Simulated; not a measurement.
# Quasiparticle gap of CsPbCl3 (Pm-3m), part 2 of 2

Wanted: the gap of CsPbCl3 (Pm-3m) with a many-body correction, and the time that it takes.

HSE06, then G0W0 on it, plane waves, PAW. Known limits of the many-body steps: finite bands, screening cutoff and k mesh; no spin-orbit coupling in G0W0.

So far. Step 2 (The starting point: HSE06): Over mesh and listed points the gap is 2.599 eV, direct, at k = (0.500, 0.500, 0.500). The program's warnings for this run: stress exchange threshold loose; stress scf threshold loose.

In doubt: masses and optical values from hybrid runs of this build are listed as unsure (step 3), which bears on the screening that GW takes from such a start.

## (3) One-shot GW

G0W0 replaces the xc potential by a self-energy built once from the orbitals of the start. Levels are corrected in the window of bands that the input names, at points of the mesh.

This step: G0W0 on HSE06, plane waves, PAW.

The input, input.yaml:

```yaml
crystal:
  lattice:
    - [5.605, 0.0, 0.0]
    - [0.0, 5.605, 0.0]
    - [0.0, 0.0, 5.605]
  atoms:
    - { symbol: Cs, position: [0.0, 0.0, 0.0] }
    - { symbol: Pb, position: [0.5, 0.5, 0.5] }
    - { symbol: Cl, position: [0.5, 0.5, 0.0] }
    - { symbol: Cl, position: [0.0, 0.5, 0.5] }
    - { symbol: Cl, position: [0.5, 0.0, 0.5] }
kpoints:
  mp_grid: { grid: [4, 4, 4] }
hamiltonian:
  xc: hse06
scf:
  occupations: { method: fixed }
gw:
  n_empty_bands: 965
  ecut_chi: 180.0
  qp_bands: [v2, c2]
  qp_kpoints: band_edges
  screening: { model: contour_deformation }
```

Launch:

```bash
$ dft run input.yaml --threads 3 --pin off --max-ram 64512MiB --backend cuda --events-out ev --progress --plain --runs-dir out --devices 1 --max-vram 24GiB  # rebuilt from the run's record
```

Numbers of over 12 decimals in the logs are rounded to 6 here.

What it wrote:

```text
GPUs: using 1 of 1 available (devices: 1).
[...]
GPU FFT provider: cuFFT
GPU libraries: cuBLAS 13.8.1, cuFFT 12.4.0, cuSOLVER 12.3.2
Crystal: 5 atoms, lattice volume = 176.087 Å³
Basis set: ecut = 420 eV, 3407 PW (Γ)
Bands: 27, of which v1, the nominal top of the filled ones, is band 22 counted from 1 (21 counted from 0)
Symmetry: 48 space group operations
[...]
k-points: 10 of 64
[...]
GPU buffer pool allocated for 64000 grid points (all kernels)
[...]
SCF iter   1: F=—  HF=-20823.249952 eV  |F-HF|=—  |Δ(HF+E_count)|=         —  Δρ=5.42e-4  dr2=3.81e-4  ethr=1.77e-3  ⟨swp⟩=14.2  Hψ=1309  notcnv=0
[...]
SCF iter   2: F=-20823.252450 eV  HF=-20823.252412 eV  |F-HF|=3.79e-5  |Δ(HF+E_count)|=   2.46e-3  Δρ=1.88e-4  dr2=4.69e-5  ethr=8.66e-7  ⟨swp⟩=8.2  Hψ=1370  notcnv=0  defer=39
SCF 1 stopped early in 2 iterations: F = -20823.252450 eV  dr2 = 4.69e-5
[...]
GPU FFT provider: cuFFT
GPU libraries: cuBLAS 13.8.1, cuFFT 12.4.0, cuSOLVER 12.3.2
[...]
GPU buffer pool allocated for 64000 grid points (all kernels)
[...]
Frozen-core exchange: fock
SCF iter   1: F=—  HF=-20833.959045 eV  |F-HF|=—  |Δ(HF+E_count)|=         —  Δρ=3.81e-3  dr2=2.12e-2  ethr=1.07e-6  ⟨swp⟩=8.4  Hψ=1520  notcnv=0
[...]
SCF iter   5: F=-20833.958242 eV  HF=-20833.958246 eV  |F-HF|=3.53e-6  |Δ(HF+E_count)|=   6.43e-5  Δρ=4.86e-5  dr2=6.69e-6  ethr=1.36e-8  ⟨swp⟩=4.7  Hψ=906  notcnv=0  defer=1
SCF 2 stopped early in 5 iterations: F = -20833.958242 eV  dr2 = 6.69e-6
[...]
hybrid outer 1: dexx = +7.829e-3 eV, tail = 3.09e-5 eV
GPU FFT provider: cuFFT
GPU libraries: cuBLAS 13.8.1, cuFFT 12.4.0, cuSOLVER 12.3.2
GPU buffer pool allocated for 64000 grid points (all kernels)
[...]
Frozen-core exchange: fock
SCF iter   1: F=—  HF=-20833.958111 eV  |F-HF|=—  |Δ(HF+E_count)|=         —  Δρ=2.51e-5  dr2=8.08e-7  ethr=3.51e-7  ⟨swp⟩=2.4  Hψ=604  notcnv=0
[...]
SCF iter   3: F=-20833.958112 eV  HF=-20833.958112 eV  |F-HF|=2.39e-9  |Δ(HF+E_count)|=   5.91e-9  Δρ=2.42e-6  dr2=5.70e-8  ethr=1.48e-10  ⟨swp⟩=3.2  Hψ=672  notcnv=0
SCF 3 converged in 3 iterations: F = -20833.958112 eV  dr2 = 5.70e-8
[...]
NSCF: frozen V_eff on 10 k-points
Exchange-term sweep: 0 of 10 (spin, k) points
Exchange-term sweep: 1 of 10 (spin, k) points
Exchange-term sweep: 2 of 10 (spin, k) points
Exchange-term sweep: 3 of 10 (spin, k) points
Exchange-term sweep: 4 of 10 (spin, k) points
Exchange-term sweep: 5 of 10 (spin, k) points
Exchange-term sweep: 6 of 10 (spin, k) points
Exchange-term sweep: 7 of 10 (spin, k) points
Exchange-term sweep: 8 of 10 (spin, k) points
Exchange-term sweep: 9 of 10 (spin, k) points
Exchange-term sweep: 10 of 10 (spin, k) points
G₀W₀ screening: q 1/10
[... further progress lines ...]
[...]
Free energy (F): -20833.958112 eV
Frozen-core exchange: fock
[...]
Internal energy: -20833.958112 eV  (E = F + TS)
E sigma→0 (E₀):  -20833.958112 eV
Fermi energy:    3.714982 eV
[...]
--- Band table (eV; the first three rows and the last of 10) ---
  k-point 0: bands = [... 18 lower, 0.4674, 0.6039, 0.6039, 0.6039, 7.7666, 8.7125]
  k-point 1: bands = [... 18 lower, 0.4173, 0.5426, 0.5426, 0.8045, 8.2902, 9.1069]
  k-point 2: bands = [... 18 lower, 0.3667, 0.4805, 0.4805, 1.7453, 7.4625, 9.1538]
  k-point 9: bands = [... 18 lower, 0.9305, 0.9305, 0.9305, 3.7150, 6.3139, 6.3139]
  guard bands above this table: 3 of the run's 27 bands. The solve was not asked for them (output.publish_guard_bands: true or output.eigenvalues: true publishes all)
--- G₀W₀: contour deformation, 6 samples at zero and on the imaginary axis and 2 off it, 64 q-points, 965 empty bands' worth ---
  eigenvalues of the whole cell's RPA ε∞ on this k-mesh (on a slab, of 1 + 4πα/V) = 3.4462, 3.4462, 3.4462; static W/v taken at q = 0 is 0.290175
  bands read: the sum over 987 bands ends inside a degenerate multiplet in 1 slot, whose members it reads at an even weight; the widest, k=0: bands 987 to 989 (counted from 1) at 1/3 each
  gw.qp_kpoints: band_edges: 3 of 10 stored k-points solved, in 1 pass; an edge of the gap read off the rows below is read off those points alone
    valence top: of the k-points left out ik 5 came nearest to being solved in a further pass, in band 22 (counted from 1, as in the quasiparticle table): it holds the edge there only if its correction is more favourable than any solved in that band by at least 0.944 eV; those differ by 0.109 eV
    conduction bottom: of the k-points left out ik 7 came nearest to being solved in a further pass, in band 23 (counted from 1, as in the quasiparticle table): it holds the edge there only if its correction is more favourable than any solved in that band by at least 0.438 eV; those differ by 0.158 eV
    ik  band        ε_KS         Σx   Σc(E_QP)       V_xc       Z   E_QP_lin       E_QP  E_QP is
     0    21      0.6039   -20.6657     2.5229   -17.2690  0.7736    -0.2837    -0.2698  root
     0    22      0.6039   -20.6657     2.5229   -17.2690  0.7736    -0.2837    -0.2698  root
     0    23      7.7666    -3.6466    -3.1767    -7.0094  0.8549     7.9531     7.9527  root
     0    24      8.7125    -3.3294    -3.1042    -6.7623  0.8555     9.0424     9.0412  root
     8    21      0.9257   -20.8848     2.5005   -17.4919  0.7761     0.0196     0.0334  root
     8    22      3.0281   -20.0805     0.7297   -18.5817  0.8040     2.2519     2.2591  root
     8    23      6.6147    -8.0865    -3.2982   -11.7284  0.8281     6.9598     6.9585  root
     8    24      6.6147    -8.0865    -3.2982   -11.7284  0.8281     6.9598     6.9585  root
     9    21      0.9305   -20.8985     2.5001   -17.5065  0.7761     0.0250     0.0387  root
     9    22      3.7150   -20.3744     0.4881   -19.1215  0.8075     2.9437     2.9503  root
     9    23      6.3139    -7.6498    -3.2556   -11.2308  0.8314     6.6405     6.6393  root
     9    24      6.3139    -7.6498    -3.2556   -11.2308  0.8314     6.6405     6.6393  root
```

It took 84 s on 1 × NVIDIA H100 80GB HBM3 (shared by 3 runs) with 3 threads of AMD EPYC 7R13 (Zen 3), shared host; peak memory 3.6 GiB.

Numbers from this step:

```yaml
bands_summed: 987
rpa_eps_infinity_on_this_mesh_eigenvalues: 3.446, 3.446, 3.446
plane_waves_in_the_screening_matrix: 949
q_points_in_the_mesh: 64
g0w0_gap_over_the_corrected_points: 3.689 eV
k_of_the_valence_top: -0.5, -0.5, -0.5
k_of_the_conduction_bottom: -0.5, -0.5, -0.5
starting_gap_on_the_mesh: 2.599 eV
z_at_the_valence_top: 0.8075
z_at_the_conduction_bottom: 0.8314
least_direct_g0w0_gap_over_the_corrected_points: 3.689 eV
```

Over 3 of 10 irreducible mesh points the G0W0 gap is 3.689 eV, direct, at k = (-0.500, -0.500, -0.500). The HSE06 gap of this run on the mesh is 2.599 eV. The two states that bound the G0W0 gap lie that far apart at the start, so the correction of the gap is 3.689 − 2.599 = +1.090 eV.

Labels follow the order of the start: v1 is the top filled band, c1 the lowest empty one; levels that stay degenerate share a row, the window can cut a multiplet, doubted levels are not marked in this list, bands outside the window were not corrected, and the list may be a part of the corrected levels. Levels before and after the correction, in eV, zero at the valence-band top of each column:

```csv
,conduction bottom,valence top
HSE06,2.60,0.00
G0W0,3.69,0.00
```

```csv
,level,occupation,energy (eV)
HSE06,(-0.5 -0.5 -0.5) v2,2,-2.785
HSE06,(-0.5 -0.5 -0.5) v1,2,0.000
HSE06,(-0.5 -0.5 -0.5) c1-c2,0,2.599
G0W0,(-0.5 -0.5 -0.5) v2,2,-2.912
G0W0,(-0.5 -0.5 -0.5) v1,2,0.000
G0W0,(-0.5 -0.5 -0.5) c1-c2,0,3.689
```

The parts of the quasiparticle energy for the two states that bound the G0W0 gap, in eV on the run's own scale (QP = start + Σx + Σc − Vxc, with Σc at the quasiparticle energy):

```csv
edge,k,band,start,Σx,Σc,Vxc,Z,QP
valence top,"(-0.500, -0.500, -0.500)",22,3.715,−20.374,0.488,−19.122,0.807,2.950
conduction bottom,"(-0.500, -0.500, -0.500)",23,6.314,−7.650,−3.256,−11.231,0.831,6.639
```

For a hybrid start, Vxc holds its share of exact exchange.

## (4) Side by side

Each gap is the least one over the points named; times are wall times on shared hosts, not benchmarks. A G0W0 time includes the run's own self-consistent start. Runs with listed points see these and the mesh alone, so an edge that moves elsewhere is missed. Symmetry makes (0.500, 0.500, 0.500) and (-0.500, -0.500, -0.500) one point.

```csv
level,mesh,"files, cutoff","bands summed, screening",points,gap (eV),valence top,conduction bottom,least direct gap (eV),time
HSE06,4×4×4,"soft_2 PAW, 420 eV",-,mesh and listed points,2.599,"(0.500, 0.500, 0.500)","(0.500, 0.500, 0.500)",2.599,23 s
G0W0@HSE06,4×4×4,"soft_2 PAW, 420 eV","987, 180 eV",3 of 10 irreducible mesh points,3.689,"(-0.500, -0.500, -0.500)","(-0.500, -0.500, -0.500)",3.689,84 s
```

## (5) Summary of results

| Item | Value |
| --- | --- |
| HSE06 gap over mesh and listed points | 2.599 eV, direct, at k = (0.500, 0.500, 0.500) |
| G0W0@HSE06 gap over 3 of 10 irreducible mesh points | 3.689 eV, direct, at k = (-0.500, -0.500, -0.500) |
| GW settings | 4×4×4 mesh, 965 empty bands, screening to 180 eV |
| known limits | finite bands, screening cutoff and k mesh; no spin-orbit coupling in G0W0 |

Over 3 of 10 irreducible mesh points the G0W0 gap is 3.689 eV, direct, at k = (-0.500, -0.500, -0.500). The HSE06 gap of this run on the mesh is 2.599 eV. The two states that bound the G0W0 gap lie that far apart at the start, so the correction of the gap is 3.689 − 2.599 = +1.090 eV. The valence state moves by 2.950 − 3.715 = −0.765 eV and the conduction state by 6.639 − 6.314 = +0.325 eV, on the run's own scale; how far single levels stand from their limit in bands is not shown. Both edges that HSE06 shows over mesh and listed points lie at k points where levels were corrected. Levels at other points were not corrected, so a lower G0W0 gap elsewhere in the zone is not ruled out. No second run with other bands and screening cutoff is shown, so the distance to the basis limit is not known. On another start, G0W0@PBE runs of this series (4×4×4 mesh, soft_2 PAW; not shown as steps) give 3.022 eV with 363 bands and 90 eV and 3.259 eV with 987 bands and 180 eV. G0W0 on other starts in this series, not shown as steps and not all at these settings: 3.259 eV on PBE (4×4×4, soft_2 PAW, 987 bands, 180 eV) and 3.897 eV on PBE0 (4×4×4, soft_2 PAW, 987 bands, 180 eV). Two runs of this series at another level, not shown as steps, test spin-orbit coupling. PBE+SOC against PBE: 0.695 − 1.926 = −1.231 eV, with the same mesh, set of files (read in its fully relativistic form for the spin-orbit run) and cutoff, and both edges at the same k points. The spin-orbit run sees mesh and listed points alone, so its gap is an upper bound: the coupling can move an edge off these points, and the change over the zone, its sign included where it is small, is not known. What spin-orbit coupling does to the G0W0 levels was not computed, so no sum with the G0W0 gap is formed. The G0W0 runs are scalar-relativistic. This is the ideal cubic cell; tilts or off-centring, which many perovskites show locally, are not in it. No pair of G0W0 runs that differ in the mesh alone is shown (4×4×4 is a supercell whose nearest images lie 22 Å apart), so the error from the mesh is not known here. G0W0 is shown with one set of atomic data (soft_2 PAW), so the error from the files is not known here.

[Paths, hosts, dates, memory and timing lines, banners, echoed tables and standing remarks are left out of the program output.]

[Logs are printed without paths, hosts, clocks, repeated set-up lines and the standing remarks that a program may print on its own settings, such as how far it seeks lower states.]

[Runs of the session that timed out or met a known fault of the program may be left out.]

[Cells called generated may have been cut or substituted from an entry of the Crystallography Open Database or the Materials Project.]

[Hosts, paths, dates, database ids (printed as entryN), source tags and the programs' standing remarks are cut or masked in the printed files.]

[Where an RPA ε∞ is given, it is that of the G0W0 mesh and is not shown converged in it. Names of k-points follow the symmetry that the program found, which can be lower than the space group named. Band edges on a path are those of the sampled points; other points can move an edge, and change direct to indirect where valleys lie close.]

[Hybrid gaps are those of their k-mesh and are not shown converged in it.]
